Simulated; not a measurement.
# V_Ga-H in GaN (P6_3mc), charge +1

Aim: the structure, spin and electronic states of V_Ga-H in GaN (P6_3mc) with charge +1. The model is a cell of 72 host atoms with 1 Ga taken out and 1 H put in.

Calculated with an electronic-structure code; plane-wave PAW DFT, r2SCAN; relaxation and single points of a defect supercell at fixed charge in a uniform background.

### Step 1. The structure

The cell holds 72 atoms: 35 Ga, 36 N and 1 H. Cell: a = 9.550 Å, b = 9.550 Å, c = 10.368 Å, α = 90.0°, β = 90.0°, γ = 120.0°. It derives from GaN (space group P6_3mc). Nearest the centre at fractional (0.444, 0.556, 0.500): H72 at 0.92 Å, N11 at 1.95 Å, N42 at 1.95 Å, N34 at 1.95 Å, N39 at 1.95 Å, Ga44 at 3.18 Å, Ga40 at 3.18 Å, Ga13 at 3.18 Å. The cell carries charge +1.

As a file:

```xyz
72
Lattice="9.5498 0.0000 0.0000 -4.7749 8.2704 0.0000 0.0000 0.0000 10.3677" Properties=species:S:1:pos:R:3 pbc="T T T"
Ga    1.5916    0.9189    2.5873
Ga    0.0000    1.8379    5.1792
N     1.5916    0.9189    4.5405
N     0.0000    1.8379    1.9486
Ga    1.5916    0.9189    7.7711
Ga    0.0000    1.8379   10.3630
N     1.5916    0.9189    9.7243
N     0.0000    1.8379    7.1324
Ga    0.0000    3.6757    2.5873
Ga   -1.5916    4.5947    5.1792
N     0.0000    3.6757    4.5405
N    -1.5916    4.5947    1.9486
Ga    0.0000    3.6757    7.7711
Ga   -1.5916    4.5947   10.3630
N     0.0000    3.6757    9.7243
N    -1.5916    4.5947    7.1324
Ga   -1.5916    6.4325    2.5873
Ga   -3.1833    7.3515    5.1792
N    -1.5916    6.4325    4.5405
N    -3.1833    7.3515    1.9486
Ga   -1.5916    6.4325    7.7711
Ga   -3.1833    7.3515   10.3630
N    -1.5916    6.4325    9.7243
N    -3.1833    7.3515    7.1324
Ga    4.7749    0.9189    2.5873
Ga    3.1833    1.8379    5.1792
N     4.7749    0.9189    4.5405
N     3.1833    1.8379    1.9486
Ga    4.7749    0.9189    7.7711
Ga    3.1833    1.8379   10.3630
N     4.7749    0.9189    9.7243
N     3.1833    1.8379    7.1324
Ga    3.1833    3.6757    2.5873
N     3.1833    3.6757    4.5405
N     1.5916    4.5947    1.9486
Ga    3.1833    3.6757    7.7711
Ga    1.5916    4.5947   10.3630
N     3.1833    3.6757    9.7243
N     1.5916    4.5947    7.1324
Ga    1.5916    6.4325    2.5873
Ga    0.0000    7.3515    5.1792
N     1.5916    6.4325    4.5405
N     0.0000    7.3515    1.9486
Ga    1.5916    6.4325    7.7711
Ga    0.0000    7.3515   10.3630
N     1.5916    6.4325    9.7243
N     0.0000    7.3515    7.1324
Ga    7.9582    0.9189    2.5873
Ga    6.3665    1.8379    5.1792
N     7.9582    0.9189    4.5405
N     6.3665    1.8379    1.9486
Ga    7.9582    0.9189    7.7711
Ga    6.3665    1.8379   10.3630
N     7.9582    0.9189    9.7243
N     6.3665    1.8379    7.1324
Ga    6.3665    3.6757    2.5873
Ga    4.7749    4.5947    5.1792
N     6.3665    3.6757    4.5405
N     4.7749    4.5947    1.9486
Ga    6.3665    3.6757    7.7711
Ga    4.7749    4.5947   10.3630
N     6.3665    3.6757    9.7243
N     4.7749    4.5947    7.1324
Ga    4.7749    6.4325    2.5873
Ga    3.1833    7.3515    5.1792
N     4.7749    6.4325    4.5405
N     3.1833    7.3515    1.9486
Ga    4.7749    6.4325    7.7711
Ga    3.1833    7.3515   10.3630
N     4.7749    6.4325    9.7243
N     3.1833    7.3515    7.1324
H     1.5916    5.4613    4.8780
```

The host's dielectric constants go in as inputs: (5.83, 5.83, 6.02) for the electrons alone, (10.10, 10.10, 11.19) with the ions, computed on the host (DFPT, PBEsol, on the r2SCAN cell), and a cell off the functional's own equilibrium shifts the ionic part.

The cell's shortest repeat is 9.5 Å.

The total moment is held at 1 μB.

### Step 2. Geometry, r2SCAN

Each atom starts 0.05 Å or so off its site in a random direction: a symmetric start keeps its symmetry, and would miss off-centre moves and Jahn–Teller distortions. Forces are taken at one point at (¼, ¼, ¼). The cell holds 1 electron fewer than the neutral one, with a uniform background that keeps it neutral on the whole. The electron count is odd, so at least one spin is unpaired; this run locks the moment at 1 μB.

Contents of qp1_M1.relax/input.yaml:

```yaml
crystal:
  lattice:
    - [3.18327254, 0.0, 0.0]
    - [-1.59163627, 2.75679489, 0.0]
    - [0.0, 0.0, 5.18383161]
  atoms:
    - { symbol: Ga, position: [0.66666667, 0.33333333, 0.49910624] }
    - { symbol: Ga, position: [0.33333333, 0.66666667, 0.99910624] }
    - { symbol: "N", position: [0.66666667, 0.33333333, 0.87589376] }
    - { symbol: "N", position: [0.33333333, 0.66666667, 0.37589376] }
  supercell: [3, 3, 2]
  defects:
    - { vacancy: 33 }
    - { interstitial: { symbol: H, position: [0.496837, 0.660341, 0.470503] } }
total_charge: 1
basis:
  ecutwfc: 500
  xc_grid: 2
hamiltonian:
  xc: r2scan
  pseudopotentials: { kind: paw, paw: { folder: soft_1 } }
kpoints:
  mp_grid: { grid: [1, 1, 1], shift: [0.25, 0.25, 0.25] }
magnetization:
  spin_polarized: true
  initial_magnetization: 1
  spin_locking: { lock_magnetization: hard }
scf:
  occupations: { method: fixed }
  max_iter: 80
output:
  forces: true
  charged_corrections:
    epsilon: [5.83, 5.83, 6.02]
    static_epsilon: [10.1, 10.1, 11.19]
    defect_position: [0.444444, 0.555556, 0.499553]
relax:
  f_tol: 0.02
  max_steps: 80
  random_displacement: { amplitude: 0.05, seed: 832 }
checkpoint:
  write: "../qp1_M1.relax.run"
  compress: false
  write_wavefunctions: true
  write_every: 100000
```

On the command line:

```sh
$ dft run input.yaml --threads 4 --pin off --max-ram 15073MiB --backend cpu --events-out ev --progress --plain --runs-dir out
```

Numbers of over 12 decimals in the logs are rounded to 6 here.

Output:

```text
[... repeated set-up lines and file paths are left out, and long positions are rounded to six places ...]
Warning: This run holds its total moment fixed (magnetization.spin_locking.lock_magnetization: hard) and mixes its density by anderson or broyden (scf.mixing.algorithm, typed or taken by auto). [...]
Engine: dft, aarch64-unknown-linux-gnu
Pseudopotentials: kind: paw
Pseudopotential: Ga, paw, valence charge 13, recommended cutoff 500 eV (meta_gga), soft_1/Ga.paw
Pseudopotential: N, paw, valence charge 5, recommended cutoff 500 eV (meta_gga), soft_1/N.paw
Pseudopotential: H, paw, valence charge 1, recommended cutoff 500 eV (meta_gga), soft_1/H.paw
Functional definition: r2SCAN
  parameter k0 = 0.174
  parameter k1 = 0.065
  parameter a1 = 4.9479
  exchange = r2scan_x(k0 = k0, k1 = k1, a1 = a1)
  correlation = r2scan_c
Crystal: 72 atoms, lattice volume = 818.845 Å³
Basis set: ecut = 500 eV, 20899 PW (Γ), exchange–correlation on 144×144×160 points (8 copies of the dense FFT grid, shifted against one another)
Bands: 390, of which v1, the nominal top of the filled ones, is band 318 counted from 1 (317 counted from 0)
Symmetry: 1 space group operations
k-points: 1
Non-local potential: Ga, projectors of the file, l = 0: 2, l = 1: 2, l = 2: 3, l = 3: 1
Non-local potential: N, projectors of the file, l = 0: 2, l = 1: 2, l = 2: 1
Non-local potential: H, projectors of the file, l = 0: 2, l = 1: 1
PAW form: soft (Blöchl's): semilocal exchange-correlation on the pseudo side does not see the compensation charge
PAW frozen core: Ga, regenerated for the run's functional (the file was generated under x = pbe(κ = 0.804, μ = 0.219515), c = pbe(β = 0.066725))
PAW frozen core: N, regenerated for the run's functional (the file was generated under x = pbe(κ = 0.804, μ = 0.219515), c = pbe(β = 0.066725))
PAW one-centre angular grid: Ga, 590 points (default); XC on 160 Gauss nodes
PAW one-centre angular grid: N, 302 points (default); XC on 160 Gauss nodes
PAW one-centre angular grid: H, 302 points (default); XC on 160 Gauss nodes
Initial density: superposition of atomic densities (chi_scale 0.1, normalization cell, long waves kept (reshape's long-wave potential 0.25 eV rms))
Starting moments: Σ|m| = 1 μB on 72 of 72 sites
Initial wavefunctions: pseudopotential atomic-orbital guess
Functional: x = r2scan, c = r2scan; τ floored in thin density (d = 2e-4 eV/Å³)
SCF iter   1: F=—  HF=-146598.388605 eV  |F-HF|=—  |Δ(HF+E_count)|=         —  Δρ=6.21e-2 (↑5.93e-2 ↓6.21e-2)  dr2=9.70e1  dr2_τ=2.49e0  dr2_m=2.17e-1  M=1.000 μB ∫|m|=1.069 μB  β_m=1.20  ethr=3.10e-3  ⟨swp⟩=4.0  Hψ=2030  notcnv=0  defer=134
preconditioner: auto → Resta (q_TF=auto, 2.615 Å⁻¹)  ε∞=4.3  [insulator: Δε(μ)=0.178 eV  Ē_g=17.993 eV  n_scr=236 (ndim 8)  ℏωp=32.7 eV  f_vac=0.000  ε∞_Penn≈4.3]
spin=Collinear: Resta preconditioning applied to the charge; magnetization (m = ρ↑ − ρ↓) channel mixes plain (no charge-response kernel on spin).
SCF iter   2: F=—  HF=-146582.096413 eV  |F-HF|=—  |Δ(HF+E_count)|=    1.63e1  Δρ=3.87e-2 (↑3.87e-2 ↓3.82e-2)  dr2=3.47e1  dr2_τ=1.82e-1  dr2_m=6.93e-2  M=1.000 μB ∫|m|=1.444 μB  β_m=1.20  ethr=3.10e-3  ⟨swp⟩=2.0  Hψ=1482  notcnv=0  defer=138  κ⁻¹=1.0e0(r=1)
SCF iter   3: F=—  HF=-146579.441926 eV  |F-HF|=—  |Δ(HF+E_count)|=    2.65e0  Δρ=2.12e-2 (↑2.05e-2 ↓2.12e-2)  dr2=9.81e0  dr2_τ=1.66e-1  dr2_m=9.37e-2  M=1.000 μB ∫|m|=2.391 μB  β_m=1.20  ethr=3.10e-3  ⟨swp⟩=2.5  Hψ=1324  notcnv=0  defer=138  κ⁻¹=3.8e-1(r=2)
SCF iter   4: F=—  HF=-146578.999634 eV  |F-HF|=—  |Δ(HF+E_count)|=   4.42e-1  Δρ=1.40e-2 (↑1.37e-2 ↓1.40e-2)  dr2=4.26e0  dr2_τ=3.15e-2  dr2_m=3.29e-2  M=1.000 μB ∫|m|=2.729 μB  β_m=1.20  ethr=1.55e-3  ⟨swp⟩=2.0  Hψ=802  notcnv=0  defer=138  κ⁻¹=3.6e-2(r=3)
SCF iter   5: F=—  HF=-146578.787312 eV  |F-HF|=—  |Δ(HF+E_count)|=   2.12e-1  Δρ=7.98e-3 (↑7.98e-3 ↓6.26e-3)  dr2=1.26e0  dr2_τ=1.62e-2  dr2_m=5.36e-2  M=1.000 μB ∫|m|=2.470 μB  β_m=1.20  ethr=6.71e-4  ⟨swp⟩=3.0  Hψ=1231  notcnv=0  defer=141  κ⁻¹=7.5e-3(r=4)
SCF iter   6: F=—  HF=-146578.824424 eV  |F-HF|=—  |Δ(HF+E_count)|=   3.71e-2  Δρ=4.61e-3 (↑4.61e-3 ↓3.70e-3)  dr2=4.45e-1  dr2_τ=5.89e-3  dr2_m=3.42e-2  M=1.000 μB ∫|m|=2.669 μB  β_m=1.20  ethr=1.99e-4  ⟨swp⟩=2.5  Hψ=1420  notcnv=0  defer=141  κ⁻¹=3.5e-3(r=5)
SCF iter   7: F=—  HF=-146578.943660 eV  |F-HF|=—  |Δ(HF+E_count)|=   1.19e-1  Δρ=3.05e-3 (↑3.05e-3 ↓2.15e-3)  dr2=2.73e-1  dr2_τ=1.76e-3  dr2_m=9.09e-3  M=1.000 μB ∫|m|=3.023 μB  β_m=1.20  ethr=7.01e-5  ⟨swp⟩=4.0  Hψ=1609  notcnv=0  defer=141  κ⁻¹=1.1e-3(r=6)
SCF iter   8: F=—  HF=-146578.987407 eV  |F-HF|=—  |Δ(HF+E_count)|=   4.37e-2  Δρ=1.89e-3 (↑1.77e-3 ↓1.89e-3)  dr2=1.30e-1  dr2_τ=4.58e-4  dr2_m=5.64e-4  M=1.000 μB ∫|m|=3.099 μB  β_m=1.20  ethr=4.30e-5  ⟨swp⟩=3.0  Hψ=1254  notcnv=0  defer=141  κ⁻¹=5.8e-4(r=7)
SCF iter   9: F=—  HF=-146579.048616 eV  |F-HF|=—  |Δ(HF+E_count)|=   6.12e-2  Δρ=1.15e-3 (↑1.15e-3 ↓1.04e-3)  dr2=2.82e-2  dr2_τ=2.66e-4  dr2_m=7.07e-4  M=1.000 μB ∫|m|=3.106 μB  β_m=1.20  ethr=2.05e-5  ⟨swp⟩=3.0  Hψ=1262  notcnv=0  defer=141  κ⁻¹=1.7e-4(r=8)
SCF iter  10: F=—  HF=-146579.064402 eV  |F-HF|=—  |Δ(HF+E_count)|=   1.58e-2  Δρ=5.50e-4 (↑5.32e-4 ↓5.50e-4)  dr2=6.48e-3  dr2_τ=5.14e-5  dr2_m=1.29e-4  M=1.000 μB ∫|m|=3.083 μB  β_m=1.20  ethr=4.44e-6  ⟨swp⟩=2.5  Hψ=1290  notcnv=0  defer=141  κ⁻¹=9.2e-5(r=8)
SCF iter  11: F=—  HF=-146579.066423 eV  |F-HF|=—  |Δ(HF+E_count)|=   2.02e-3  Δρ=3.01e-4 (↑2.87e-4 ↓3.01e-4)  dr2=1.89e-3  dr2_τ=2.54e-5  dr2_m=3.26e-5  M=1.000 μB ∫|m|=3.090 μB  β_m=1.20  ethr=1.02e-6  ⟨swp⟩=2.0  Hψ=1452  notcnv=0  defer=141  κ⁻¹=1.3e-4(r=8)
SCF iter  12: F=—  HF=-146579.066267 eV  |F-HF|=—  |Δ(HF+E_count)|=   1.56e-4  Δρ=2.14e-4 (↑2.14e-4 ↓1.50e-4)  dr2=6.45e-4  dr2_τ=7.26e-6  dr2_m=5.07e-5  M=1.000 μB ∫|m|=3.097 μB  β_m=1.20  ethr=2.97e-7  ⟨swp⟩=2.0  Hψ=1288  notcnv=0  defer=141  κ⁻¹=6.7e-5(r=8)
SCF iter  13: F=—  HF=-146579.066943 eV  |F-HF|=—  |Δ(HF+E_count)|=   6.76e-4  Δρ=7.68e-5 (↑7.68e-5 ↓6.09e-5)  dr2=1.15e-4  dr2_τ=1.40e-6  dr2_m=4.33e-6  M=1.000 μB ∫|m|=3.089 μB  β_m=1.20  ethr=1.02e-7  ⟨swp⟩=2.0  Hψ=1276  notcnv=0  defer=141  κ⁻¹=1.3e-4(r=8)
SCF iter  14: F=—  HF=-146579.067053 eV  |F-HF|=—  |Δ(HF+E_count)|=   1.09e-4  Δρ=3.21e-5 (↑3.17e-5 ↓3.21e-5)  dr2=2.25e-5  dr2_τ=3.06e-7  dr2_m=6.30e-7  M=1.000 μB ∫|m|=3.086 μB  β_m=1.20  ethr=1.81e-8  ⟨swp⟩=2.0  Hψ=1286  notcnv=0  defer=141  κ⁻¹=8.8e-5(r=8)
SCF iter  15: F=-146579.067068 eV  HF=-146579.067066 eV  |F-HF|=1.91e-6  |Δ(HF+E_count)|=   1.30e-5  Δρ=1.93e-5 (↑1.93e-5 ↓1.92e-5)  dr2=7.33e-6  dr2_τ=9.03e-8  dr2_m=8.97e-8  M=1.000 μB ∫|m|=3.087 μB  ethr=1.57e-9  ⟨swp⟩=3.0  Hψ=2057  notcnv=0
[...]
SCF iter   2: F=—  HF=-146581.577942 eV  |F-HF|=—  |Δ(HF+E_count)|=   6.40e-4  Δρ=5.83e-5 (↑5.83e-5 ↓5.42e-5)  dr2=3.45e-5  dr2_τ=1.91e-7  dr2_m=4.99e-7  M=1.000 μB ∫|m|=3.218 μB  β_m=1.20  ethr=1.31e-8  ⟨swp⟩=2.0  Hψ=1484  notcnv=0  defer=130  κ⁻¹=1.0e0(r=1)
SCF iter   3: F=—  HF=-146581.577940 eV  |F-HF|=—  |Δ(HF+E_count)|=   1.55e-6  Δρ=3.60e-5 (↑3.55e-5 ↓3.60e-5)  dr2=1.37e-5  dr2_τ=8.22e-8  dr2_m=4.12e-8  M=1.000 μB ∫|m|=3.218 μB  β_m=1.20  ethr=5.43e-9  ⟨swp⟩=1.5  Hψ=826  notcnv=0  defer=130  κ⁻¹=7.0e-2(r=2)
SCF iter   4: F=—  HF=-146581.577941 eV  |F-HF|=—  |Δ(HF+E_count)|=   3.60e-7  Δρ=9.83e-6 (↑9.83e-6 ↓9.06e-6)  dr2=1.54e-6  dr2_τ=1.25e-8  dr2_m=2.21e-8  M=1.000 μB ∫|m|=3.218 μB  β_m=1.20  ethr=2.16e-9  ⟨swp⟩=2.0  Hψ=1155  notcnv=0  defer=130  κ⁻¹=8.6e-3(r=3)
SCF iter   5: F=—  HF=-146581.577941 eV  |F-HF|=—  |Δ(HF+E_count)|=   5.94e-7  Δρ=4.24e-6 (↑4.24e-6 ↓4.24e-6)  dr2=4.97e-7  dr2_τ=3.73e-9  dr2_m=5.15e-9  M=1.000 μB ∫|m|=3.218 μB  β_m=1.20  ethr=2.42e-10  ⟨swp⟩=2.5  Hψ=1283  notcnv=0  defer=130  κ⁻¹=3.3e-3(r=4)
SCF iter   6: F=—  HF=-146581.577941 eV  |F-HF|=—  |Δ(HF+E_count)|=   2.46e-7  Δρ=2.55e-6 (↑2.36e-6 ↓2.55e-6)  dr2=1.78e-7  dr2_τ=7.42e-10  dr2_m=9.89e-10  M=1.000 μB ∫|m|=3.218 μB  β_m=1.20  ethr=7.83e-11  ⟨swp⟩=2.0  Hψ=1251  notcnv=0  defer=130  κ⁻¹=3.4e-4(r=5)
SCF iter   7: F=-146581.577941 eV  HF=-146581.577941 eV  |F-HF|=9.60e-10  |Δ(HF+E_count)|=   3.19e-8  Δρ=7.59e-7 (↑7.42e-7 ↓7.59e-7)  dr2=1.68e-8  dr2_τ=1.34e-10  dr2_m=2.30e-10  M=1.000 μB ∫|m|=3.218 μB  ethr=1.57e-11  ⟨swp⟩=3.0  Hψ=2024  notcnv=0
SCF 8 converged in 7 iterations: F = -146581.577941 eV  dr2 = 1.68e-8
relax step   8: F+E_penalty+E_count = -146581.57794142 eV  Δ(F+E_penalty+E_count) = -7.613e-5 eV  max|allowed force component| = 6.301e-3 eV/Å  Δτ_max = 0.0016 Å  (7 SCF iters, accepted)
NSCF: frozen V_eff on 1 k-points
the band table was solved once a step of the walk had ended and its energy, with any forces and stress, was formed, with the checks that follow a solve (2944 applications of the Hamiltonian). They found nothing against the state; [...]
iter 1 solved again at ethr=2.66e-12 eV; its pass at ethr=3.10e-3 eV (dr2=1.69e-8 eV) is discarded
SCF iter   1: F=—  HF=-146581.577941 eV  |F-HF|=—  |Δ(HF+E_count)|=         —  Δρ=7.58e-7 (↑7.42e-7 ↓7.58e-7)  dr2=1.68e-8  dr2_τ=1.34e-10  dr2_m=2.30e-10  M=1.000 μB ∫|m|=3.218 μB  β_m=1.20  ethr=2.66e-12  ⟨swp⟩=2.0  Hψ=2677  notcnv=0
SCF iter   2: F=-146581.577941 eV  HF=-146581.577941 eV  |F-HF|=1.57e-9  |Δ(HF+E_count)|=   1.92e-9  Δρ=5.24e-7 (↑5.24e-7 ↓5.24e-7)  dr2=9.31e-9  dr2_τ=4.27e-11  dr2_m=1.04e-11  M=1.000 μB ∫|m|=3.218 μB  ethr=2.65e-12  ⟨swp⟩=2.0  Hψ=1423  notcnv=0
SCF 9 converged in 2 iterations: F = -146581.577941 eV  dr2 = 9.31e-9
NSCF: frozen V_eff on 1 k-points
the band table was solved once a step of the walk had ended and its energy, with any forces and stress, was formed, with the checks that follow a solve (2208 applications of the Hamiltonian). They found nothing against the state; [...]
SCF converged after 2 iterations
Stability not checked: this state was not tested for a lower state beside it, because the mixer in use, unlike msr1, does not test its closes by its own steps (another_mixer; see scf.mixing.algorithm and scf.lower_state_search)
Magnetization: 1.0000 μB (318.0000 up, 317.0000 down)
Absolute magnetization: 3.2272 μB (∫|ρ↑−ρ↓|, with the PAW one-centre terms)
Spin contamination: 0.9613 ħ² per cell (⟨S²⟩ above its minimum at these occupations)
Per-site moments (μB) at R_I (Å): [(0.000150854, 0.800720), (0.000528185, 0.795882), (0.0015994, 0.795805), [... 69 left out ...]
Free energy (F): -146581.577941 eV
Harris-Foulkes:  -146581.577941 eV  (|F-HF|=1.57e-9)
Internal energy: -146581.577941 eV  (E = F + TS)
E sigma→0 (E₀):  -146581.577941 eV
Fermi energy:    8.841123 (↑ 8.812346, ↓ 8.841123) eV
--- Per-component energies (eV) ---
  E_band       = -701.686480
  E_kinetic    = 8541.175631
  E_local      = -51737.938265  (includes V_loc(G=0)·N_el)
  E_nonlocal   = -1818.025507
  E_hartree    = 32433.960872
  E_xc         = -4111.262338
  E_vxc        = -4979.976108  (∫ρ·V_xc dr)
  E_paw        = -75079.958491  (= ΣΔE_a)
  E_vpaw       = -15846.734267  (= ΣTr[D̂ρ^β])
  E_aug_tail   = 0.000717  (compensation charges beyond the density's cutoff)
  E_vtau       = 271.889574  (kinetic-family band-sum trace: ∫τ·v_τ [+ j·A + Jᵃ·Aᵃ] dr)
  E_ewald      = -54785.608940
  E_core_change = -23.921620  (= ΣΔE_core)
  E_smearing   = -0.000000  (= −TS)
  E_closure    = -0.000000  (closes the sum)
  E_deformation_potential = 17.762425  (in the stress; not in F)
  Σ components = -146581.577941   (vs F -146581.577941, Δ=0.00e0)
--- Forces (eV/Å), atoms counted from 1 ---
  atom   1  Ga    -0.00038009     0.00076028     0.00158835
  atom   2  Ga     0.00179290     0.00064732     0.00107733
  [... 6 atoms left out ...]
  atom   9  Ga     0.00039695     0.00069454    -0.00071534
  [... 1 atom left out ...]
  atom  11  N     -0.00180807    -0.00141528    -0.00078347
  [... 1 atom left out ...]
  atom  13  Ga    -0.00085365     0.00038885     0.00102005
  [... 19 atoms left out ...]
  atom  33  Ga     0.00041349     0.00053962     0.00254737
  atom  34  N      0.00156950     0.00027257    -0.00106239
  [... 4 atoms left out ...]
  atom  39  N     -0.00018380     0.00013175     0.00126199
  atom  40  Ga    -0.00016088    -0.00079898     0.00057024
  [... 1 atom left out ...]
  atom  42  N      0.00226653     0.00628584    -0.00268652
  [... 1 atom left out ...]
  atom  44  Ga     0.00179143     0.00012362     0.00212322
  [... 27 atoms left out ...]
  atom  72  H     -0.00100509    -0.00458715     0.00232619
  max |Σ_I F_I| component: 8.23e-3 eV/Å
--- Charged-cell corrections in eV (Makov–Payne, q = +1.000 e, ε = [10.100, 10.100, 11.190]) ---
  F (periodic)     = -146581.577941  (uncorrected; the corrections below are reported, never added to it)
  E_corr1          = +0.209877  (monopole, q²α_M/2ε̄L, of the cell on which ε is isotropic)
  F Makov-Payne    = -146581.368064  (F + E_corr1; no measured alignment; for a localised charge, not one spread in a band: unchecked)
  no potential alignment in this run, which stands beside a crystal: run the host's input off dft write-host-input, and read the two finished runs by dft place-levels (neither reads a slab, a wire or a sheet, whose cell leaves a vacuum)
--- Band table (eV) ---
  k-point 0 ↑: bands = ["-7.5920", "-7.3991", "-7.2658", "-7.1886", [... 382 left out ...] "18.3204", "18.3937", "18.4748", "18.5477"]
  k-point 0 ↓: bands = ["-7.5828", "-7.3450", "-7.2552", "-7.1151", [... 382 left out ...] "18.3459", "18.4263", "18.4998", "18.5516"]
--- Relaxed structure (8 steps of the walk, 6 accepted, 0 SCFs on fresh bases) ---
  F+E_penalty+E_count = -146581.57794142 eV   max|allowed force component| = 6.301e-3 eV/Å
  atoms:
    - { symbol: Ga, position: [0.222314, 0.110600, 0.248452] }
    - { symbol: Ga, position: [0.108034, 0.216351, 0.500920] }
    [... 6 atoms left out ...]
    - { symbol: Ga, position: [0.222564, 0.443907, 0.244228] }
    [... 1 atom left out ...]
    - { symbol: N, position: [0.194847, 0.430799, 0.430102] }
    [... 1 atom left out ...]
    - { symbol: Ga, position: [0.216664, 0.441058, 0.749298] }
    [... 19 atoms left out ...]
    - { symbol: Ga, position: [0.555757, 0.444045, 0.244351] }
    - { symbol: N, position: [0.568541, 0.431486, 0.430539] }
    [... 4 atoms left out ...]
    - { symbol: N, position: [0.444922, 0.555392, 0.710198] }
    - { symbol: Ga, position: [0.555947, 0.777801, 0.246260] }
    [... 1 atom left out ...]
    - { symbol: N, position: [0.558091, 0.783670, 0.435442] }
    [... 1 atom left out ...]
    - { symbol: Ga, position: [0.558858, 0.783542, 0.750521] }
    [... 27 atoms left out ...]
    - { symbol: H, position: [0.498775, 0.666411, 0.466749] }
```

The job ended after 8.4 min (4 threads of Arm Neoverse V2, shared host; peak memory 4.8 GiB).

Relaxation path:

```
step  energy less that of the first step (eV)  largest force component (eV/Å)
   1                                   0.0000                          2.0676
   2                                  -1.9349                          0.9095
   3                                  -2.4966                          0.1867
   4                                  -2.4965                          0.6464
   5                                  -2.4966                          0.1868
   6                                  -2.4964                          0.6464
   7                                  -2.5108                          0.0270
   8                                  -2.5109                          0.0063
```

Relaxation steps 4, 6 were tried and not accepted.

The atoms that moved most (Å, from the sites as typed, ahead of the random displacement, the mean shift of all atoms taken out):

```
atom      dx      dy      dz  length
 N11  -0.197  -0.110  -0.078   0.239
 N39   0.005   0.001   0.234   0.234
 N34   0.185  -0.105  -0.074   0.225
 H72  -0.011   0.053  -0.036   0.065
 N42  -0.005   0.051  -0.023   0.056
Ga10  -0.025   0.043   0.027   0.056
 Ga9   0.005  -0.002  -0.052   0.052
Ga44   0.003   0.050   0.013   0.052
```

The largest force component ends at 0.0063 eV/Å, within the tolerance of 0.02 eV/Å. The energy fell by 2.51 eV, counted from the randomly displaced start.

The atoms nearest to the centre after the run:

```
atom  distance (Å)
 H72         0.978
 N42         2.000
 N34         2.174
 N39         2.184
 N11         2.186
Ga65         3.193
Ga41         3.199
Ga13         3.202
Ga40         3.205
Ga10         3.208
Ga57         3.208
Ga36         3.210
Ga26         3.213
Ga44         3.213
 Ga9         3.221
Ga33         3.224
```

Neighbours of the added atoms: H72: N42 1.02, Ga40 2.46, Ga41 2.47 Å.

(Continued in part 2 of 2.)

[Logs are printed without paths, hosts, clocks, repeated set-up lines and the standing remarks that a program may print on its own settings, such as how far it seeks lower states.]

[Hosts, paths, dates, database ids (printed as entryN), source tags and the programs' standing remarks are cut or masked in the printed files.]

[A defect's name tells the site on which it was built; relaxed atoms can leave that site.]

[For some hosts the program warned that the k-mesh of the response run may be too coarse for force constants and the static dielectric constant; such warnings are not shown here.]
